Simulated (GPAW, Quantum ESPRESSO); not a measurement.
# Core-hole calculation of the Cu L₃ edge in Cu2O (Cuprite, Pn-3m), part 3 of 3

What does one-electron theory with a core hole give for the Cu L₃ edge of Cu2O (Cuprite, Pn-3m)?

GPAW 26.7.0; X-ray absorption from dipole matrix elements to empty bands, plane-wave PAW PBE.

So far. Step 5 (Spectrum with FCH, Cu atom 1): Main maxima below 30 eV (height): 0.9 eV (1.85), 3.6 eV (0.83), 4.9 eV (1.03), 6.7 eV (0.88), 13.0 eV (1.42) and 22.4 eV (2.14). At an L edge the dipole rule selects empty d and s states; the absorber's d shell is nominally full, so the onset shows only d character mixed into the empty bands.

The database entry behind the starting cell differs from later determinations by our own check (0.1 to 0.3 % short, probably kX units), so it need not match the best structure at ambient conditions.

### 6. Excitation energy, Cu atom 1

Level of this step: plane-wave PAW DFT, PBE, self-consistent field (GPAW).

With the excited electron kept in the cell the system stays neutral, and the energy difference is an excitation energy by itself. In a small cell that electron takes up a good share of the lowest empty band, or all of one, which shifts the value from the true onset.

Changed against the first core-hole run: core hole to XCH, with the smearing that suits a partly filled band.

Input file scf.py:

```python
import numpy as np
from ase import Atoms
from ase.parallel import parprint, paropen
from gpaw import GPAW, PW, FermiDirac, Mixer, MixerDif, setup_paths
from gpaw.test import gen
setup_paths.insert(0, '.')
gen('Cu', name='fch2p', xcname='PBE', corehole=(2, 1, 1), write_xml=True)
from gpaw.mpi import world
world.barrier()

atoms = Atoms('Cu16O8',
    cell=[[4.26, 4.26, 4.26],
     [-4.26, 4.26, -4.26],
     [-4.26, 4.26, 4.26]],
    scaled_positions=[[0.5, 0.75, 0],
     [0, 0.25, 0],
     [0.5, 0.25, 0.5],
     [0, 0.75, 0.5],
     [0.75, 0.25, 0.75],
     [0.25, 0.75, 0.75],
     [0.75, 0.75, 0.25],
     [0.25, 0.25, 0.25],
     [0.5, 0, 0.25],
     [0, 0.5, 0.25],
     [0.5, 0.5, 0.75],
     [0, 0, 0.75],
     [0.25, 0, 0],
     [0.75, 0.5, 0],
     [0.25, 0.5, 0.5],
     [0.75, 0, 0.5],
     [0.5, 0, 0],
     [0, 0.5, 0],
     [0.5, 0.5, 0.5],
     [0, 0, 0.5],
     [0, 0, 0],
     [0.5, 0.5, 0],
     [0, 0.5, 0.5],
     [0.5, 0, 0.5]],
    magmoms=[1.0, 1.0, 1.0, 1.0, 1.0, 1.0, 1.0, 1.0, 1.0, 1.0, 1.0, 1.0, 1.0, 1.0, 1.0, 1.0, 0.0, 0.0, 0.0, 0.0, 0.0, 0.0, 0.0, 0.0],
    pbc=True)
atoms.calc = calc = GPAW(legacy_gpaw=True, mode=PW(500, force_complex_dtype=True), xc='PBE', setups={0: 'fch2p'},
    kpts={'size': (3, 3, 3), 'gamma': True}, occupations=FermiDirac(0.04),
    charge=-1, mixer=MixerDif(0.05, 8, 50), maxiter=150,
    convergence={'density': 0.0001, 'eigenstates': 1e-6}, txt='scf.txt')
energy = atoms.get_potential_energy() + calc.get_reference_energy()
ef = calc.get_fermi_level()
out = dict(energy=energy, fermi=ef, forces=atoms.get_forces().tolist(), magmoms=atoms.get_magnetic_moments().tolist())
parprint(f'all-electron energy {energy:.4f} eV, Fermi level {ef:.4f} eV')
ev = np.array([[calc.get_eigenvalues(k, s) for k in range(len(calc.get_ibz_k_points()))] for s in range(calc.get_number_of_spins())])
out['homo'], out['lumo'], out['counts'] = ev[ev < ef].max(), ev[ev > ef].min(), sorted(set((ev < ef).sum((0, 2)).tolist()))
out['filled'] = (ev[:, 0] < ef).sum(1).tolist()
import json
with paropen('out.json', 'w') as f:
    json.dump(out, f)
```

Command:

```console
$ OMP_NUM_THREADS=1 mpirun -n 4 gpaw python scf.py
```

Numbers of over 12 decimals in the logs are rounded to 6 here.

Output:

```text
Input parameters:
  charge: -1
  convergence: {density: 0.0001,
                eigenstates: 1e-06}
  kpts: {gamma: True,
         size: (3, 3, 3)}
  maxiter: 150
  mixer: {backend: pulay,
          beta: 0.05,
          method: difference,
          nmaxold: 8,
          weight: 50}
  mode: {ecut: 500.0,
         force_complex_dtype: True,
         name: pw}
  occupations: {fixmagmom: False,
[...]
*s    :     0.502934
4p(0) :    -0.281503     1.009835
*p    :     0.718497
3d(10):    -0.751265     0.186745
*d    :     0.248735
--------------------------------

Diagonalizing with gridspacing h=0.050

state   all-electron     PAW
-------------------------------
4s:      -0.497066    -0.497204
4p:      -0.281503    -0.281597
3d:      -0.751265    -0.751689
*f:                   -0.019973
-------------------------------
all-electron energy -735838.8720 eV, Fermi level 6.4497 eV
[key lines of the parts left out:]
Converged after 17 iterations.
Dipole moment: (-0.140095, 0.140095, -0.140095) |e|*Ang
Free energy:   -114.320145
Fermi level: 6.44967
```

The total-energy difference is 936.69 eV. With the free-atom term of -6.53 eV for this edge, the photon energy is 930.16 eV.

### 7. With and without the hole

Both curves are counted from their own zero, so only the shift of weight within the empty states shows.

| E (eV) | no hole | FCH |
| --- | --- | --- |
| -2.0 | 0.00 | 0.00 |
| -1.0 | 0.00 | 0.00 |
| 0.0 | 0.31 | 0.47 |
| 1.0 | 1.94 | 1.82 |
| 2.0 | 2.97 | 1.08 |
| 3.0 | 1.82 | 0.76 |
| 4.0 | 1.29 | 0.78 |
| 5.0 | 1.17 | 1.02 |
| 6.0 | 0.57 | 0.69 |
| 7.0 | 1.20 | 0.82 |
| 8.0 | 0.54 | 0.65 |
| 9.0 | 0.48 | 0.70 |
| 10.0 | 0.49 | 0.63 |
| 11.0 | 0.63 | 0.68 |
| 12.0 | 0.87 | 1.13 |
| 13.0 | 0.89 | 1.42 |
| 14.0 | 0.80 | 1.26 |
| 15.0 | 0.72 | 0.98 |
| 16.0 | 0.64 | 0.90 |
| 17.0 | 0.62 | 1.02 |
| 18.0 | 0.74 | 1.18 |
| 19.0 | 0.86 | 1.33 |
| 20.0 | 0.94 | 1.57 |
| 21.0 | 1.07 | 1.90 |
| 22.0 | 1.31 | 2.12 |
| 23.0 | 1.44 | 2.09 |
| 24.0 | 1.36 | 1.89 |
| 25.0 | 1.20 | 1.64 |
| 26.0 | 1.10 | 1.48 |
| 27.0 | 1.03 | 1.44 |
| 28.0 | 0.94 | 1.42 |
| 29.0 | 0.87 | 1.34 |
| 30.0 | 0.85 | 1.24 |
| 31.0 | 0.87 | 1.22 |
| 32.0 | 0.87 | 1.27 |

With each curve scaled to its own mean, the area from −2 to 6 eV with the hole is 6.3 against 9.8, and the centre of weight from −1 to 20 eV moves by +2.3 eV (first and strongest maxima below 20 eV: 1.7 eV (3.22), 6.9 eV (1.21) and 12.5 eV (0.90) without the hole, 0.9 eV (1.85), 4.9 eV (1.03) and 13.0 eV (1.42) with it): the weight at the onset falls.

### 8. Runs not followed above

These runs aren't followed: redraws of a spectrum that repeat one shown, runs with a planted fault or a state judged unsound, or a program's part that gave no sound spectrum.

| program | step | status | elapsed |
| --- | --- | --- | --- |
| Quantum ESPRESSO | ground state | converged | 91 s |
| Quantum ESPRESSO | no core hole | converged | 3.4 min |
| Quantum ESPRESSO | no core hole, redrawn | converged | 8.8 s |
| Quantum ESPRESSO | supercell ground state | converged | 5.3 min |
| Quantum ESPRESSO | core-hole potential | converged | 0.8 s |
| Quantum ESPRESSO | supercell with FCH | converged | 11 min |
| Quantum ESPRESSO | spectrum with FCH | converged | 21 min |
| Quantum ESPRESSO | spectrum with FCH, redrawn | converged | 4.9 s |
| Quantum ESPRESSO | supercell with XCH | converged | 8.1 min |
| Quantum ESPRESSO | edge energy | converged | 0 s |

### 9. Outcome

```json
{
  "absorber and edge": "Cu L₃, atom 1 of the ground-state input (counted from 1)",
  "surroundings": "2 O at 1.84 Å (linear, site symmetry -3m)",
  "highest intensity below 24 eV": "22.4 eV above the zero, height 2.14",
  "photon energy of the zero, with the added terms": "929.7 eV (raw 936.3 eV; uncertain by a few eV)"
}
```

**Reading.** The Cu L₃ edge of atom 1, with 2 O at 1.84 Å (linear, site symmetry -3m), has its highest intensity of the first 24 eV at 22.4 eV above the zero, near 952 eV in photon energy (uncertain by a few eV), 2.1 times the mean level of the first 20 eV (Gaussian full width 0.9 eV up to 4 eV, rising linearly to 3.5 eV at 25 eV). With each curve scaled to its own mean, the area from −2 to 6 eV with the hole is 6.3 against 9.8, and the centre of weight from −1 to 20 eV moves by +2.3 eV (first and strongest maxima below 20 eV: 1.7 eV (3.22), 6.9 eV (1.21) and 12.5 eV (0.90) without the hole, 0.9 eV (1.85), 4.9 eV (1.03) and 13.0 eV (1.42) with it): the weight at the onset falls. The neutral-cell energy lies +0.4 eV from the charged-cell zero, a gap made of the charged-cell error and of where the added electron settles. The same cell was also set up in Quantum ESPRESSO; that part failed, was judged unsound or used a data set known to give false states; its runs are listed without their results. The hole lies in one spin channel, while the script sums the empty states of both and takes the lower zero; where the two channels are split, this blurs and shifts the curve. Only the L₃ part is meant: spin–orbit coupling of the core level isn't computed and the L₂ copy isn't added. The starting moments shrank to 0.00 μB or less, so this is hardly a magnetic state. The mesh is coarse (0.35 Å⁻¹ between points), so small maxima may be mesh ripples. Lifetime broadening is put in by hand, and intensities beyond about 20 eV depend on it and on the partial waves. The structure is a published determination, not relaxed.

[Banner, clock and machine lines of the logs are left out without a mark of their own.]

[Logs are printed without paths, hosts, clocks, repeated set-up lines and the standing remarks that a program may print on its own settings, such as how far it seeks lower states.]

[Hosts, paths, dates, database ids (printed as entryN), source tags and the programs' standing remarks are cut or masked in the printed files.]

[Lists of maxima count a maximum above −3 eV only where it reaches 4 % of the highest in the window and stands out from its surroundings by 2 % of it (1.5 % where it reaches 55 %); shoulders and weaker maxima are passed over, and of the rest the first, up to two pre-edge ones and the few strongest are named.]

[This study's Quantum ESPRESSO runs used version 7.5.]
